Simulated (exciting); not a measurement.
## Core excitons at the Ca L₂,₃ edge of CaSe

How far do the exchange and direct terms reshape the Ca L₂,₃ edge of CaSe?

Method: X-ray absorption, core-level Bethe-Salpeter equation, exchange and statically screened direct term, Tamm-Dancoff, all-electron LAPW+lo LDA, spinor conduction states, in exciting sodium.

The database entry behind the starting cell differs from later determinations by our own check (0.1 to 0.3 % short, probably kX units), so it need not match the best structure at ambient conditions.

## 1. The starting structure

The structure is cubic, space group Fm-3m (No. 225). Conventional cell: a = 5.912 Å, b = 5.912 Å, c = 5.912 Å, α = 90.00°, β = 90.00°, γ = 90.00°. Nearest to Se lie 6 Ca at 2.96 Å. Nearest to Ca lie 6 Se at 2.96 Å. Farther neighbours and most contacts between anions are not listed.

As a file:

```xyz
2
Lattice="0.0000 2.9560 2.9560 2.9560 0.0000 2.9560 2.9560 2.9560 0.0000" Properties=species:S:1:pos:R:3 pbc="T T T"
Se    2.9560    2.9560    2.9560
Ca    0.0000    0.0000    0.0000
```

Differences between curves are given as r.m.s. difference over r.m.s. height.

## 2. The self-consistent potential

The species files are the program's own, with muffin-tin radii set in the input.

input.xml

```
<input>
  <title>CaSe</title>
  <structure speciespath="." autormt="false" epslat="1.0e-5">
    <crystal>
      <basevect>0.0000000000 5.5860304234 5.5860304234</basevect>
      <basevect>5.5860304234 0.0000000000 5.5860304234</basevect>
      <basevect>5.5860304234 5.5860304234 0.0000000000</basevect>
    </crystal>
    <species speciesfile="Se.xml" rmt="2.300">
      <atom coord="0.5000000000 0.5000000000 0.5000000000"/>
    </species>
    <species speciesfile="Ca.xml" rmt="2.464">
      <atom coord="0.0000000000 0.0000000000 0.0000000000"/>
    </species>
  </structure>
  <groundstate do="fromscratch" xctype="LDA_PW" ngridk="4 4 4" rgkmax="7" gmaxvr="14" nempty="8" swidth="0.001" maxscl="100" epsengy="1e-5">
    <spin spinorb="true"/>
  </groundstate>
</input>
```

Run with:

```
OMP_NUM_THREADS=1 mpirun -n 4 exciting
```

Numbers of over 12 decimals in the logs are rounded to 6 here.

The program printed:

```text
EXCITING SODIUM started
********************************************************************************
* Ground-state run starting from atomic densities                              *
********************************************************************************
+ Starting initialization                                                      +
[... lattice and species ...]
 Spin treatment                             :    spin-polarised
 Spin-orbit coupling is included
[...]
+ Self-consistent loop stopped                                                 +
 STATE.OUT is written
********************************************************************************
* Groundstate module stopped                                                   *
********************************************************************************
 Total time spent (seconds)                 :        31.10
- CAUTION! Warnings have been written in file WARNING.OUT !                    -
| EXCITING SODIUM stopped                                                      =
[key lines of the parts left out:]
Total energy                               :     -3106.02250224
Fermi energy                               :         0.13158334
```

Wall time 33 s (4 MPI ranks of Arm Neoverse V1, shared host).

The warnings file holds hints only, no warning.

The mesh shows a gap of 1.73 eV. Core levels (Dirac, from the valence top):

```csv
atom,level,energy (eV)
Se,2s1/2,-1596.7
Se,2p1/2,-1433.1
Se,2p3/2,-1391.4
Se,3s1/2,-205.3
Se,3p1/2,-149.4
Se,3p3/2,-143.5
Ca,1s1/2,-3930.2
Ca,2s1/2,-405.6
Ca,2p1/2,-329.5
Ca,2p3/2,-325.8
```

## 3. A richer basis for the empty states

Each species file gets more local orbitals, built from u and its energy derivative at 0.15 Ha and u at 0.9 Ha.

input.xml is that of step 2.

SPECIES.xml, added lines

```
<lo l="L">  <!-- L = 0, 1, 2 -->
  <wf matchingOrder="0" trialEnergy="0.1500" searchE="false"/>
  <wf matchingOrder="1" trialEnergy="0.1500" searchE="false"/>
  <wf matchingOrder="0" trialEnergy="0.9000" searchE="false"/>
</lo>
```

Run with:

```
OMP_NUM_THREADS=1 mpirun -n 4 exciting
```

The program printed:

```text
EXCITING SODIUM started
********************************************************************************
* Ground-state run starting from atomic densities                              *
********************************************************************************
+ Starting initialization                                                      +
[... lattice and species ...]
 Spin treatment                             :    spin-polarised
 Spin-orbit coupling is included
[...]
+ Self-consistent loop stopped                                                 +
 STATE.OUT is written
********************************************************************************
* Groundstate module stopped                                                   *
********************************************************************************
 Total time spent (seconds)                 :        32.88
- CAUTION! Warnings have been written in file WARNING.OUT !                    -
| EXCITING SODIUM stopped                                                      =
[key lines of the parts left out:]
Total energy                               :     -3106.02293098
Fermi energy                               :         0.13178934
```

Elapsed: 34 s, on 4 MPI ranks.

Against the first ground state the total energy moves by -6 meV an atom and the gap by 0.00 eV.

## 4. Screening, kernels and BSE for Ca atom 2

The absorber has 6 Se at 2.96 Å (octahedral, site symmetry m-3m).

Edit input.xml of step 3 so:

```diff
@@ -15,5 +15,21 @@
   </structure>
-  <groundstate do="fromscratch" xctype="LDA_PW" ngridk="4 4 4" rgkmax="7" gmaxvr="14" nempty="8" swidth="0.001" maxscl="100" epsengy="1e-5">
+  <groundstate do="skip" xctype="LDA_PW" ngridk="4 4 4" rgkmax="7" gmaxvr="14" nempty="8" swidth="0.001" maxscl="100" epsengy="1e-5">
     <spin spinorb="true"/>
   </groundstate>
+  <xs xstype="BSE" ngridk="2 2 2" ngridq="2 2 2" vkloff="0.097 0.273 0.493" rgkmax="7" nempty="19" gqmax="4.5" lmaxapwwf="5" lmaxemat="3" broad="0.00919" tevout="true">
+    <energywindow intv="11.596 12.687" points="356"/>
+    <screening screentype="full" nempty="48"/>
+    <BSE xas="true" xasspecies="2" xasatom="1" xasedge="L23" bsetype="singlet" nstlxas="1 30"/>
+    <qpointset>
+      <qpoint>0 0 0</qpoint>
+    </qpointset>
+    <plan>
+      <doonly task="xsgeneigvec"/>
+      <doonly task="writepmatxs"/>
+      <doonly task="scrgeneigvec"/>
+      <doonly task="scrwritepmat"/>
+      <doonly task="screen"/>
+      <doonly task="scrcoulint"/>
+    </plan>
+  </xs>
 </input>
```

input.xml for the exchange start (cutoff and plan only)

```
  gqmax="5"
  <plan>
    <doonly task="exccoulint"/>
  </plan>
```

input.xml for the last start (plan only)

```
  <plan>
    <doonly task="bse"/>
  </plan>
```

Run with:

```
OMP_NUM_THREADS=1 mpirun -n 4 exciting
OMP_NUM_THREADS=1 mpirun -n 4 exciting
OMP_NUM_THREADS=4 exciting
```

The program printed:

```text
| EXCITING SODIUM started for task xsgeneigvec ( 301)                          =
One-shot GS runs for BSE calculations
One-shot GS runs for k+qmt/2 grids
Info(xsgeneigvec): Generating eigenvectors for Q-point      1
Info(xsgeneigvec): Generation of eigenvectors finished
| EXCITING SODIUM started for task writepmatxs ( 320)                          =
Info(writepmatxs): Momentum matrix elements finished
| EXCITING SODIUM started for task scrgeneigvec ( 401)                         =
One-shot GS runs for BSE calculations
One-shot GS runs for k+qmt/2 grids
[...]
Info(setup_bse_block): Setting up RR part of hamiltonian
Info(setup_bse_block): Singlet spin state
Info(bse): Diagonalizing RR Hamiltonian (TDA)
Info(bse): Invoking Lapack routine ZHEEVR
      1440 eigen solutions found in the interval:
         i1=       1 i2=    1440
Info(bse): Writing excition energies and oscillator strengths to text file.
Info(makespectrum_dist): Making spectrum using formula for coupling with time reversed AR basis.
Info(makespectrum_dist): Using formalism for vanishing momentum transfer.
Info(writederived): Writing quantities derived from the macroscopic dielectric function.
Info(bselauncher): Spectrum finished for iqmt=  1
Info(bselauncher): All done for BSE type singlet
```

The job ended after 53 min (4 MPI ranks).

WARNINGS.OUT says: Warning(modbse): BSE calculation of spin-unpolarized systems is experimental.

Wall time by task: xsgeneigvec 4.3 s, writepmatxs 3.9 s, scrgeneigvec 3.5 s, scrwritepmat 1.7 s, screen 25 s, scrcoulint 17 s, exccoulint 52 min, bse 2.3 s.

The Ca L₂,₃ spectrum of Ca atom 2 (energy from the Kohn–Sham onset, core level to the lowest empty state found on the meshes used, 327.54 eV; the ground-state mesh sets it, and the shifted mesh has its lowest transition 0.70 eV above it; Im ε scaled to the maximum of the singlet run; cut below the end of the band set):

| E (eV) | Im ε |
| --- | --- |
| -4.75 | 0.01 |
| -4.50 | 0.02 |
| -4.25 | 0.02 |
| -4.00 | 0.03 |
| -3.75 | 0.04 |
| -3.50 | 0.07 |
| -3.25 | 0.11 |
| -3.00 | 0.18 |
| -2.75 | 0.20 |
| -2.50 | 0.20 |
| -2.25 | 0.31 |
| -2.00 | 0.72 |
| -1.75 | 0.90 |
| -1.50 | 0.38 |
| -1.25 | 0.17 |
| -1.00 | 0.10 |
| -0.75 | 0.07 |
| -0.50 | 0.06 |
| -0.25 | 0.06 |
| 0.00 | 0.08 |
| 0.25 | 0.12 |
| 0.50 | 0.21 |
| 0.75 | 0.33 |
| 1.00 | 0.29 |
| 1.25 | 0.36 |
| 1.50 | 0.73 |
| 1.75 | 0.80 |
| 2.00 | 0.39 |
| 2.25 | 0.22 |
| 2.50 | 0.14 |
| 2.75 | 0.10 |
| 3.00 | 0.07 |
| 3.25 | 0.05 |
| 3.50 | 0.04 |
| 3.75 | 0.05 |
| 4.00 | 0.04 |
| 4.25 | 0.04 |
| 4.50 | 0.05 |
| 4.75 | 0.05 |
| 5.00 | 0.04 |
| 5.25 | 0.04 |
| 5.50 | 0.05 |
| 5.75 | 0.06 |
| 6.00 | 0.08 |
| 6.25 | 0.09 |
| 6.50 | 0.07 |
| 6.75 | 0.07 |
| 7.00 | 0.05 |
| 7.25 | 0.04 |
| 7.50 | 0.03 |
| 7.75 | 0.03 |
| 8.00 | 0.03 |
| 8.25 | 0.02 |
| 8.50 | 0.03 |
| 8.75 | 0.03 |
| 9.00 | 0.03 |
| 9.25 | 0.04 |
| 9.50 | 0.06 |
| 9.75 | 0.06 |
| 10.00 | 0.05 |
| 10.25 | 0.05 |
| 10.50 | 0.04 |
| 10.75 | 0.04 |
| 11.00 | 0.03 |
| 11.25 | 0.03 |
| 11.50 | 0.04 |
| 11.75 | 0.03 |
| 12.00 | 0.03 |
| 12.25 | 0.03 |
| 12.50 | 0.05 |
| 12.75 | 0.06 |
| 13.00 | 0.05 |
| 13.25 | 0.05 |
| 13.50 | 0.03 |
| 13.75 | 0.04 |
| 14.00 | 0.04 |
| 14.25 | 0.04 |
| 14.50 | 0.03 |
| 14.75 | 0.03 |
| 15.00 | 0.03 |
| 15.25 | 0.04 |

Maxima (height): -2.8 eV (0.21), -1.8 eV (1.00), 0.8 eV (0.34), 1.7 eV (0.90) and 6.2 eV (0.09).

The Hamiltonian has 1440 rows. The lowest groups of eigenvalues and the brightest ones, on the scale above (the program counts from the shifted mesh's onset, 0.70 eV higher). Core spinors bring spin-forbidden partners, so dark means forbidden by spin or by symmetry, and the shifted mesh splits states that symmetry would keep together:

```csv
energy (eV),states within 10 meV,relative strength
-3.495,1,dark
-3.467,1,0.0054
-3.393,1,0.017
-3.376,1,0.016
-3.323,1,dark
-3.305,1,dark
-2.885,1,0.13
-1.872,1,0.98
-1.837,1,1.00
-1.795,1,0.99
0.722,2,0.23
1.597,1,0.82
1.633,1,0.83
1.684,1,0.79
```

## 5. Independent particles

Edit input.xml of step 4 so:

```diff
@@ -21,3 +21,3 @@
     <screening screentype="full" nempty="48"/>
-    <BSE xas="true" xasspecies="2" xasatom="1" xasedge="L23" bsetype="singlet" nstlxas="1 30"/>
+    <BSE xas="true" xasspecies="2" xasatom="1" xasedge="L23" bsetype="IP" nstlxas="1 30"/>
     <qpointset>
@@ -26,8 +26,3 @@
     <plan>
-      <doonly task="xsgeneigvec"/>
-      <doonly task="writepmatxs"/>
-      <doonly task="scrgeneigvec"/>
-      <doonly task="scrwritepmat"/>
-      <doonly task="screen"/>
-      <doonly task="scrcoulint"/>
+      <doonly task="bse"/>
     </plan>
```

Run with:

```
OMP_NUM_THREADS=4 exciting
```

The program printed:

```text
| EXCITING SODIUM started for task bse ( 445)                                  =
Info(bselauncher): Init time:    0.608634
Info(bselauncher): Setting up and diagonalizing BSE Hamiltonian.
Info(bselauncher): Using momentum transfer vectors from list :   1 to  1
Info(bselauncher): Distributing qmt-points over   1 processes.
Info(bselauncher): BSE type: IP
Info(bselauncher): Momentum transfer list index: iqmt=  1
Info(bselauncher): Momentum transfer: vqmtl=   0.000   0.000   0.000
Info(bse): Inspecting occupations...
Info(setranges_modxs): Number of non-reduced k-points:        8
[...]
highest unoccupied state:  56
  Opening gap with a scissor of:      0.000/H      0.000/eV
Info(select_transitions): Number of participating transitions:    1440
Info(bse): Selecting transitions...
Info(bse):bsegap (eV):   328.237405
Info(bse): IP requested, nothing much to do
Info(bse): Writing excition energies and oscillator strengths to text file.
Info(makespectrum_dist): Making spectrum using formula for coupling with time reversed AR basis.
Info(makespectrum_dist): Using formalism for vanishing momentum transfer.
Info(writederived): Writing quantities derived from the macroscopic dielectric function.
Info(bselauncher): Spectrum finished for iqmt=  1
Info(bselauncher): All done for BSE type IP
```

The job ended after 1.5 s (4 threads).

Maxima (height): 3.8 eV (0.44), 5.1 eV (0.19), 7.5 eV (0.33), 10.8 eV (0.13) and 11.6 eV (0.12); 3 lower ones aren't listed. The spectrum differs from the singlet run by 108 % r.m.s. Moving the earlier curve by +5.7 eV leaves 52 %. The highest maximum lies at 3.8 eV (0.44), against -1.8 eV (1.00).

## 6. Exchange alone

Edit input.xml of step 5 so:

```diff
@@ -21,3 +21,3 @@
     <screening screentype="full" nempty="48"/>
-    <BSE xas="true" xasspecies="2" xasatom="1" xasedge="L23" bsetype="IP" nstlxas="1 30"/>
+    <BSE xas="true" xasspecies="2" xasatom="1" xasedge="L23" bsetype="RPA" nstlxas="1 30"/>
     <qpointset>
```

Run with:

```
OMP_NUM_THREADS=4 exciting
```

The program printed:

```text
| EXCITING SODIUM started for task bse ( 445)                                  =
Info(bselauncher): Init time:    0.608664
Info(bselauncher): Setting up and diagonalizing BSE Hamiltonian.
Info(bselauncher): Using momentum transfer vectors from list :   1 to  1
Info(bselauncher): Distributing qmt-points over   1 processes.
Info(bselauncher): BSE type: RPA
Info(bselauncher): Momentum transfer list index: iqmt=  1
Info(bselauncher): Momentum transfer: vqmtl=   0.000   0.000   0.000
Info(bse): Inspecting occupations...
Info(setranges_modxs): Number of non-reduced k-points:        8
[...]
Info(setup_bse_block): Setting up RR part of hamiltonian
Info(setup_bse_block): Using RPA approximation
Info(bse): Diagonalizing RR Hamiltonian (TDA)
Info(bse): Invoking Lapack routine ZHEEVR
      1440 eigen solutions found in the interval:
         i1=       1 i2=    1440
Info(bse): Writing excition energies and oscillator strengths to text file.
Info(makespectrum_dist): Making spectrum using formula for coupling with time reversed AR basis.
Info(makespectrum_dist): Using formalism for vanishing momentum transfer.
Info(writederived): Writing quantities derived from the macroscopic dielectric function.
Info(bselauncher): Spectrum finished for iqmt=  1
Info(bselauncher): All done for BSE type RPA
```

Wall time 3 s (4 threads).

Maxima (height): 4.2 eV (0.28), 5.2 eV (0.17), 8.3 eV (0.36), 11.2 eV (0.18) and 11.7 eV (0.19); 3 lower ones aren't listed. Against the independent-particle run the r.m.s. difference is 54 %. The highest maximum lies at 8.3 eV (0.36), against 3.8 eV (0.44).

## 7. Direct term alone

Edit input.xml of step 6 so:

```diff
@@ -21,3 +21,3 @@
     <screening screentype="full" nempty="48"/>
-    <BSE xas="true" xasspecies="2" xasatom="1" xasedge="L23" bsetype="RPA" nstlxas="1 30"/>
+    <BSE xas="true" xasspecies="2" xasatom="1" xasedge="L23" bsetype="triplet" nstlxas="1 30"/>
     <qpointset>
```

Run with:

```
OMP_NUM_THREADS=4 exciting
```

The program printed:

```text
| EXCITING SODIUM started for task bse ( 445)                                  =
Info(bselauncher): Init time:    0.606417
Info(bselauncher): Setting up and diagonalizing BSE Hamiltonian.
Info(bselauncher): Using momentum transfer vectors from list :   1 to  1
Info(bselauncher): Distributing qmt-points over   1 processes.
Info(bselauncher): BSE type: triplet
Info(bselauncher): Momentum transfer list index: iqmt=  1
Info(bselauncher): Momentum transfer: vqmtl=   0.000   0.000   0.000
Info(bse): Inspecting occupations...
[...]
Info(setup_bse_block): Setting up RR part of hamiltonian
Info(setup_bse_block): Triplet spin state
Info(bse): Diagonalizing RR Hamiltonian (TDA)
Info(bse): Invoking Lapack routine ZHEEVR
      1440 eigen solutions found in the interval:
         i1=       1 i2=    1440
Info(bse): Writing excition energies and oscillator strengths to text file.
Info(makespectrum_dist): Making spectrum using formula for coupling with time reversed AR basis.
Info(makespectrum_dist): Using formalism for vanishing momentum transfer.
Info(writederived): Writing quantities derived from the macroscopic dielectric function.
Info(bselauncher): Spectrum finished for iqmt=  1
Info(bselauncher): All done for BSE type triplet
```

Wall time 3 s (4 threads).

Maxima (height): -3.3 eV (1.06), -2.6 eV (0.69), 0.5 eV (0.44) and 1.2 eV (0.36). Against the singlet run the r.m.s. difference is 112 %. Moving the earlier curve by -1.3 eV leaves 65 %. The highest maximum lies at -3.3 eV (1.06), against -1.8 eV (1.00).

## 8. Exchange cutoff

Changed against the first singlet run: cutoff of the exchange term (bohr⁻¹) from 5 to 2.5.

Edit input.xml of step 7 so:

```diff
@@ -18,6 +18,6 @@
   </groundstate>
-  <xs xstype="BSE" ngridk="2 2 2" ngridq="2 2 2" vkloff="0.097 0.273 0.493" rgkmax="7" nempty="19" gqmax="4.5" lmaxapwwf="5" lmaxemat="3" broad="0.00919" tevout="true">
+  <xs xstype="BSE" ngridk="2 2 2" ngridq="2 2 2" vkloff="0.097 0.273 0.493" rgkmax="7" nempty="19" gqmax="2.5" lmaxapwwf="5" lmaxemat="3" broad="0.00919" tevout="true">
     <energywindow intv="11.596 12.687" points="356"/>
     <screening screentype="full" nempty="48"/>
-    <BSE xas="true" xasspecies="2" xasatom="1" xasedge="L23" bsetype="triplet" nstlxas="1 30"/>
+    <BSE xas="true" xasspecies="2" xasatom="1" xasedge="L23" bsetype="singlet" nstlxas="1 30"/>
     <qpointset>
@@ -26,3 +26,3 @@
     <plan>
-      <doonly task="bse"/>
+      <doonly task="exccoulint"/>
     </plan>
```

input.xml for the last start (plan only)

```
  <plan>
    <doonly task="bse"/>
  </plan>
```

Run with:

```
OMP_NUM_THREADS=1 mpirun -n 4 exciting
OMP_NUM_THREADS=4 exciting
```

The program printed:

```text
| EXCITING SODIUM started for task exccoulint ( 441)                           =
Info(exccoulintlauncher): Setting up exchange interaction matrix V.
Info(exccoulintlauncher): Using momentum transfer vectors from list :   1 to  1
Info(exccoulintlauncher):Calculating exchange interaction matrix V
Info(exccoulintlauncher): Momentum transfer list index: iqmt=  1
Info(exccoulintlauncher): Momentum transfer: vqmtl=   0.000   0.000   0.000
Info(exccoulintlauncher): Calculating RR block of V
Info(exccoulint): Inspecting occupations...
[...]
Info(setup_bse_block): Setting up RR part of hamiltonian
Info(setup_bse_block): Singlet spin state
Info(bse): Diagonalizing RR Hamiltonian (TDA)
Info(bse): Invoking Lapack routine ZHEEVR
      1440 eigen solutions found in the interval:
         i1=       1 i2=    1440
Info(bse): Writing excition energies and oscillator strengths to text file.
Info(makespectrum_dist): Making spectrum using formula for coupling with time reversed AR basis.
Info(makespectrum_dist): Using formalism for vanishing momentum transfer.
Info(writederived): Writing quantities derived from the macroscopic dielectric function.
Info(bselauncher): Spectrum finished for iqmt=  1
Info(bselauncher): All done for BSE type singlet
```

Wall time 6.4 min (4 MPI ranks).

(Part 1 of 2 ends here.)

[Banner, clock and machine lines of the logs are left out without a mark of their own.]

[Logs are printed without paths, hosts, clocks, repeated set-up lines and the standing remarks that a program may print on its own settings, such as how far it seeks lower states.]

[Hosts, paths, dates, database ids (printed as entryN), source tags and the programs' standing remarks are cut or masked in the printed files.]
